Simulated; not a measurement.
**SnSe2: convergence and level of theory in optics**

How far do the settings move the optical read-outs of SnSe2?

Program: an electronic-structure code. Level of theory: DFT, PBE, plane-wave PAW, default files, scalar-relativistic, independent-particle optical response without local fields. Results are calculated unless marked as measured.

## Step 1: The starting structure

Symmetry: P-3m1, No. 164, trigonal system. Conventional cell: a = 3.811 Å, b = 3.811 Å, c = 6.136 Å, α = 90.00°, β = 90.00°, γ = 120.00°. Nearest to Sn lie 6 Se at 2.68 Å. Nearest to Se lie 3 Sn at 2.68 Å. Farther neighbours and most contacts between anions are not listed.

## Step 2: Spectrum

The spectrum is a sum over vertical transitions between filled and empty bands at the fixed density, so many empty bands are needed.

input.yaml

```yaml
crystal:
  lattice:
    - [3.811, 0.0, 0.0]
    - [-1.9055, 3.3004228138, 0.0]
    - [0.0, 0.0, 6.136]
  atoms:
    - { symbol: Sn, position: [0.0, 0.0, 0.0] }
    - { symbol: Se, position: [0.6666666667, 0.3333333333, 0.751] }
    - { symbol: Se, position: [0.3333333333, 0.6666666667, 0.249] }
kpoints:
  mp_grid: { grid: [7, 7, 4] }
scf:
  occupations: { method: fixed }
hamiltonian:
  xc: pbe
  pseudopotentials: { kind: paw }
output:
  optics:
    e_range: [0, 20]
    de: 0.05
    sigma: 0.1
    nscf_kmesh: { grid: [9, 9, 5] }
    bands: { spectra_wanted_up_to: 20 }
```

On the command line:

```sh
dft run input.yaml --threads 4 --pin off --max-ram 8192MiB --backend cpu --events-out ev --progress --plain --runs-dir out
```

Numbers of over 12 decimals in the logs are rounded to 6 here.

The program printed:

```text
[...]
Crystal: 3 atoms, lattice volume = 77.178 Å³
Basis set: ecut = 420 eV, 1485 PW (Γ)
Bands: 28, of which v1, the nominal top of the filled ones, is band 23 counted from 1 (22 counted from 0)
[...]
Space group: P-3m1 (ITA 164), of the structure as read, at distance tolerance 4.3e-5 Å
k-points: 28 of 196
[...]
preconditioner: auto → Resta (q_TF=auto, 2.503 Å⁻¹)  ε∞=2.8  [insulator: Δε(μ)=0.833 eV  Ē_g=16.243 eV  n_scr=22 (ndim 8)  ℏωp=21.6 eV  f_vac=0.080  ε∞_Penn≈2.8]
[...]
SCF 1 converged in 9 iterations: F = -16963.270390 eV  dr2 = 1.03e-12
[...]
SCF converged after 9 iterations
Free energy (F): -16963.270390 eV
[...]
Fermi energy:    8.106149 eV
[...]
(head of the table of spectra)
# eps_inf(xx yy zz) = 11.698458 11.698458 11.125675
# eps_inf_bands = all
# eps_inf_summed_bands(xx yy zz) = 11.644796 11.644796 11.071639
# eps_inf_completed(xx yy zz) = 11.698458 11.698458 11.125675
# k_sum = mesh_cells
# eps2_relative_error = 0.0007
# eps_inf_relative_error = 0.0037
# f_sum_n_eff(xx yy zz) = 22.382211 22.382211 22.361298 of n_electrons = 46.000000
# f_sum_n_eff_momentum_only(xx yy zz) = 17.388736 17.388736 17.265881
# n_bands = 61
# n_bands_set_by = photon_energy
# valid_up_to_ev = 29.336764
# evaluated_top_ev = 80.500000
# all_electron_strengths = true
# band_completion = completed
# lanczos_steps = 7
# wanted_up_to_ev = 20.000000
# change_inside_cells = 0.0008 (estimated)
```

Run time: 81 s. Hardware: 4 threads of Arm Neoverse V2, shared host; peak memory 1.1 GiB.

Numbers from this step:

- electronic dielectric constant ε∞, mean over x, y and z (by symmetry where fewer were run): 11.51
- absorption onset, first axis (α over 10⁴ cm⁻¹, or the direct gap if that lies higher): 1.275 eV
- main peak of Im epsilon, first axis: 3.867 eV
- centre of weight of the strongest loss peak in the window: 17.44 eV
- photocurrent from vertical transitions in a film 500 nm thick on a perfect mirror (two passes), AM1.5G, no front reflection, all carriers collected: 37.62 mA/cm²
- least direct gap on the mesh: 1.104 eV
- bands summed: 61
- spectra valid up to: 29.34 eV
- program's estimate of the k-sum error in Im epsilon: 0.07 %
- electrons in the f-sum: 22.38

The Im ε has structure finer than the step of the table below, so its rows give means over 0.5 eV, whole bins alone (the curve runs from 0 to 20 eV). Peaks (eV: height): E ∥ x or y 3.85: 19.1, 5.00: 17.4, 8.45: 5.70; E ∥ z 1.80: 10.2, 5.10: 17.9, 5.75: 18.1, 8.45: 6.05.

Im ε against photon energy; means over each step:

| photon energy (eV) | E ∥ x or y | E ∥ z |
| --- | --- | --- |
| 0.5 | 0 | 0 |
| 1.0 | 0.0342 | 0.212 |
| 1.5 | 2.27 | 5.93 |
| 2.0 | 5.24 | 9.75 |
| 2.5 | 6.88 | 6.63 |
| 3.0 | 7.09 | 3.95 |
| 3.5 | 16.4 | 3.41 |
| 4.0 | 17.6 | 5.15 |
| 4.5 | 15.5 | 9.27 |
| 5.0 | 16.1 | 16.3 |
| 5.5 | 11.0 | 15.7 |
| 6.0 | 8.60 | 13.7 |
| 6.5 | 5.58 | 8.36 |
| 7.0 | 4.14 | 4.80 |
| 7.5 | 2.69 | 3.32 |
| 8.0 | 3.46 | 4.04 |
| 8.5 | 5.04 | 5.60 |
| 9.0 | 3.48 | 4.61 |
| 9.5 | 2.73 | 3.58 |
| 10.0 | 2.10 | 2.75 |
| 10.5 | 1.75 | 1.76 |
| 11.0 | 1.55 | 1.46 |
| 11.5 | 1.28 | 1.36 |
| 12.0 | 1.04 | 1.24 |
| 12.5 | 0.973 | 0.970 |
| 13.0 | 0.932 | 0.767 |
| 13.5 | 0.906 | 0.713 |
| 14.0 | 0.813 | 0.611 |
| 14.5 | 0.612 | 0.508 |
| 15.0 | 0.471 | 0.413 |
| 15.5 | 0.414 | 0.372 |
| 16.0 | 0.382 | 0.395 |
| 16.5 | 0.309 | 0.346 |
| 17.0 | 0.296 | 0.320 |
| 17.5 | 0.294 | 0.309 |
| 18.0 | 0.265 | 0.281 |
| 18.5 | 0.246 | 0.242 |
| 19.0 | 0.209 | 0.214 |
| 19.5 | 0.183 | 0.190 |

## Step 3: All-electron LAPW

An all-electron basis checks the pseudopotential approximation; it sums at mesh points, without interpolation.

This step: DFT, PBE, all-electron LAPW, scalar-relativistic, independent-particle optical response without local fields.

input.yaml, as its differences from that of step 2:

```diff
@@ -15,3 +15,3 @@
   xc: pbe
-  pseudopotentials: { kind: paw }
+  pseudopotentials: { kind: all_electron, lapw: {} }
 output:
@@ -21,3 +21,3 @@
     sigma: 0.1
-    nscf_kmesh: { grid: [9, 9, 5] }
+    nscf_kmesh: { grid: [12, 12, 7] }
     bands: { spectra_wanted_up_to: 20 }
```

The program printed:

```text
[...]
Crystal: 3 atoms, lattice volume = 77.178 Å³
Basis set: ecut = 303.851100 eV, 941 PW (Γ), exchange–correlation at level 2
Bands: 42, of which v1, the nominal top of the filled ones, is band 35 counted from 1 (34 counted from 0)
[...]
k-points: 28 of 196
[...]
SCF 1 converged in 12 iterations: F = -300341.669279 eV  dr2 = 8.58e-12
[...]
SCF converged after 12 iterations
Free energy (F): -300341.669279 eV
[...]
Fermi energy:    9.517283 eV
[...]
(head of the table of spectra)
# eps_inf(xx yy zz) = 11.732974 11.732974 11.149153
# eps_inf_bands = summed_not_served
# eps_inf_summed_bands(xx yy zz) = 11.732974 11.732974 11.149153
# eps_inf_relative_error = 0.0108
# f_sum_n_eff(xx yy zz) = 25.109249 25.109249 25.127025 of n_electrons = 70.000000
# n_bands = 81
# n_bands_set_by = photon_energy
# valid_up_to_ev = 33.849238
# evaluated_top_ev = 244.750000
```

It took 45 s on 4 threads; peak memory 0.9 GiB.

This step gave:

* electronic dielectric constant ε∞, mean over x, y and z (by symmetry where fewer were run): 11.54
* least direct gap on the mesh: 1.108 eV
* bands summed: 81
* spectra valid up to: 33.85 eV
* electrons in the f-sum: 25.11

The sum runs over mesh points 0.16 Å⁻¹ apart with no interpolation, so peaks are partly noise of the mesh and static values carry its error.

The Im ε, E ∥ x or y has structure finer than the step of the table below, so its rows give means over 1 eV, whole bins alone (the curve runs from 0 to 20 eV). Peaks (eV: height): base run 3.9: 19.1, 5.0: 17.4, 8.4: 5.70; all-electron LAPW 3.4: 19.1, 4.2: 23.9, 4.9: 21.7, 8.4: 5.84.

The runs together, line E ∥ x or y. The Im ε, E ∥ x or y by photon energy; means over each step:

| photon energy (eV) | base run | all-electron LAPW |
| --- | --- | --- |
| 1 | 0.390 | 0.452 |
| 2 | 5.14 | 5.19 |
| 3 | 9.32 | 9.74 |
| 4 | 16.8 | 16.7 |
| 5 | 14.7 | 14.7 |
| 6 | 8.34 | 8.13 |
| 7 | 4.16 | 4.25 |
| 8 | 3.69 | 3.65 |
| 9 | 3.68 | 3.68 |
| 10 | 2.13 | 2.09 |
| 11 | 1.54 | 1.58 |
| 12 | 1.07 | 1.06 |
| 13 | 0.941 | 0.913 |
| 14 | 0.791 | 0.795 |
| 15 | 0.485 | 0.482 |
| 16 | 0.368 | 0.365 |
| 17 | 0.298 | 0.299 |
| 18 | 0.268 | 0.266 |
| 19 | 0.210 | 0.219 |

ε∞ stays at 11.5 and the least direct gap goes from 1.10 to 1.11 eV, in 55 % of the base run's time. This run lacks the estimate for the higher bands; the summed bands alone gave 11.5 in the other. Part of this change is the error of a sum at mesh points without interpolation, not the method.

## Step 4: Norm-conserving files

Norm-conserving potentials need a higher cutoff and treat the core region otherwise than PAW, so they check the potentials.

This step: DFT, PBE, plane waves, norm-conserving files, scalar-relativistic, independent-particle optical response without local fields.

input.yaml, as its differences from that of step 3:

```diff
@@ -15,3 +15,3 @@
   xc: pbe
-  pseudopotentials: { kind: all_electron, lapw: {} }
+  pseudopotentials: { kind: nc }
 output:
@@ -21,3 +21,3 @@
     sigma: 0.1
-    nscf_kmesh: { grid: [12, 12, 7] }
+    nscf_kmesh: { grid: [9, 9, 5] }
     bands: { spectra_wanted_up_to: 20 }
```

The program printed:

```text
[...]
Crystal: 3 atoms, lattice volume = 77.178 Å³
Basis set: ecut = 1170.089609 eV, 7055 PW (Γ)
Bands: 28, of which v1, the nominal top of the filled ones, is band 23 counted from 1 (22 counted from 0)
[...]
k-points: 28 of 196
[...]
SCF 1 converged in 8 iterations: F = -8806.860072 eV  dr2 = 4.25e-8
[...]
SCF converged after 8 iterations
Free energy (F): -8806.860072 eV
[...]
Fermi energy:    8.534297 eV
[...]
(head of the table of spectra)
# eps_inf(xx yy zz) = 11.711506 11.711506 11.187525
# eps_inf_bands = all
# eps_inf_summed_bands(xx yy zz) = 11.636614 11.636614 11.112460
# eps_inf_completed(xx yy zz) = 11.711506 11.711506 11.187525
# k_sum = mesh_cells
# eps2_relative_error = 0.0008
# eps_inf_relative_error = 0.0037
# f_sum_n_eff(xx yy zz) = 24.349310 24.349310 24.307369 of n_electrons = 46.000000
# f_sum_n_eff_momentum_only(xx yy zz) = 22.794980 22.794980 22.839596
# n_bands = 62
# n_bands_set_by = photon_energy
# valid_up_to_ev = 29.865164
# evaluated_top_ev = 81.300000
# band_completion = completed
# lanczos_steps = 11
# wanted_up_to_ev = 20.000000
# change_inside_cells = 0.0007 (estimated)
```

Elapsed: 86 s, on 4 threads; peak memory 1.6 GiB.

This step gave:

* absorption onset, first axis (α over 10⁴ cm⁻¹, or the direct gap if that lies higher): 1.272 eV
* main peak of Im epsilon, first axis: 3.865 eV
* centre of weight of the strongest loss peak in the window: 17.14 eV
* photocurrent from vertical transitions in a film 500 nm thick on a perfect mirror (two passes), AM1.5G, no front reflection, all carriers collected: 37.74 mA/cm²
* least direct gap on the mesh: 1.082 eV
* bands summed: 62
* spectra valid up to: 29.87 eV
* program's estimate of the k-sum error in Im epsilon: 0.08 %
* electrons in the f-sum: 24.35

The Im ε, E ∥ x or y has structure finer than the step of the table below, so its rows give means over 0.5 eV, whole bins alone (the curve runs from 0 to 20 eV). Peaks (eV: height): base run 3.85: 19.1, 5.00: 17.4, 8.45: 5.70; norm-conserving files 3.85: 19.1, 5.00: 17.3, 8.45: 5.63.

The runs together, line E ∥ x or y. The Im ε, E ∥ x or y by photon energy; means over each step:

| photon energy (eV) | base run | norm-conserving files |
| --- | --- | --- |
| 0.5 | 0 | 0 |
| 1.0 | 0.0342 | 0.0368 |
| 1.5 | 2.27 | 2.32 |
| 2.0 | 5.24 | 5.32 |
| 2.5 | 6.88 | 6.91 |
| 3.0 | 7.09 | 7.16 |
| 3.5 | 16.4 | 16.4 |
| 4.0 | 17.6 | 17.6 |
| 4.5 | 15.5 | 15.4 |
| 5.0 | 16.1 | 16.0 |
| 5.5 | 11.0 | 10.9 |
| 6.0 | 8.60 | 8.48 |
| 6.5 | 5.58 | 5.52 |
| 7.0 | 4.14 | 4.07 |
| 7.5 | 2.69 | 2.65 |
| 8.0 | 3.46 | 3.44 |
| 8.5 | 5.04 | 4.98 |
| 9.0 | 3.48 | 3.43 |
| 9.5 | 2.73 | 2.68 |
| 10.0 | 2.10 | 2.05 |
| 10.5 | 1.75 | 1.71 |
| 11.0 | 1.55 | 1.51 |
| 11.5 | 1.28 | 1.24 |
| 12.0 | 1.04 | 1.01 |
| 12.5 | 0.973 | 0.943 |
| 13.0 | 0.932 | 0.901 |
| 13.5 | 0.906 | 0.880 |
| 14.0 | 0.813 | 0.790 |
| 14.5 | 0.612 | 0.590 |
| 15.0 | 0.471 | 0.452 |
| 15.5 | 0.414 | 0.396 |
| 16.0 | 0.382 | 0.366 |
| 16.5 | 0.309 | 0.293 |
| 17.0 | 0.296 | 0.281 |
| 17.5 | 0.294 | 0.282 |
| 18.0 | 0.265 | 0.252 |
| 18.5 | 0.246 | 0.233 |
| 19.0 | 0.209 | 0.196 |
| 19.5 | 0.183 | 0.169 |

ε∞ stays at 11.5, the least direct gap goes from 1.10 to 1.08 eV, the onset stays at 1.27 eV and the main peak hardly moves (3.867 to 3.865 eV), at about the same cost.

## Step 5: The ladder

Times are for 4 threads of Arm Neoverse V2, shared host. Results by setting:

| no. | run | least direct gap on the mesh (eV) | electronic dielectric constant ε∞, mean over x, y and z (by symmetry where fewer were run) | time | memory (GiB) |
| --- | --- | --- | --- | --- | --- |
| 1 | spectrum | 1.104 | 11.51 | 81 s | 1.1 |
| 2 | all-electron LAPW (k not converged) | 1.108 | 11.54 | 45 s | 0.90 |
| 3 | norm-conserving files | 1.082 | 11.54 | 86 s | 1.6 |

## Step 6: What came out

| Property | Result |
| --- | --- |
| electronic dielectric constant ε∞, mean over x, y and z (by symmetry where fewer were run) (independent particles) | 11.5 |
| absorption onset, first axis (α over 10⁴ cm⁻¹, or the direct gap if that lies higher) | 1.27 eV |
| main peak of Im epsilon, first axis | 3.87 eV |
| centre of weight of the strongest loss peak in the window, first axis | 17.4 eV |
| photocurrent from vertical transitions in a film 500 nm thick on a perfect mirror (two passes), AM1.5G, no front reflection, all carriers collected | 37.6 mA/cm² |

What this shows: ε∞ changes by under 1 % in “all-electron LAPW, against the summed bands alone” and “norm-conserving files”. The absorption coefficient passes 10⁴ cm⁻¹ at 1.27 eV, in the infrared, so it absorbs across the visible. Across the runs of step 5 the least direct gap on the mesh runs from 1.08 eV (norm-conserving files) to 1.11 eV (all-electron LAPW (k not converged)), while the wall time spans a factor of 1.9. Excitons and phonon-assisted transitions are missing, and so are local fields; PBE gaps are as a rule too small, which pulls the onset down and ε∞ up. In the base run ε includes the program's bounded estimate of what the bands above those summed add. Spin-orbit coupling is left out although heavy atoms are present.

[Logs are printed without paths, hosts, clocks, repeated set-up lines and the standing remarks that a program may print on its own settings, such as how far it seeks lower states.]

[Hosts, paths, dates, database ids (printed as entryN), source tags and the programs' standing remarks are cut or masked in the printed files.]
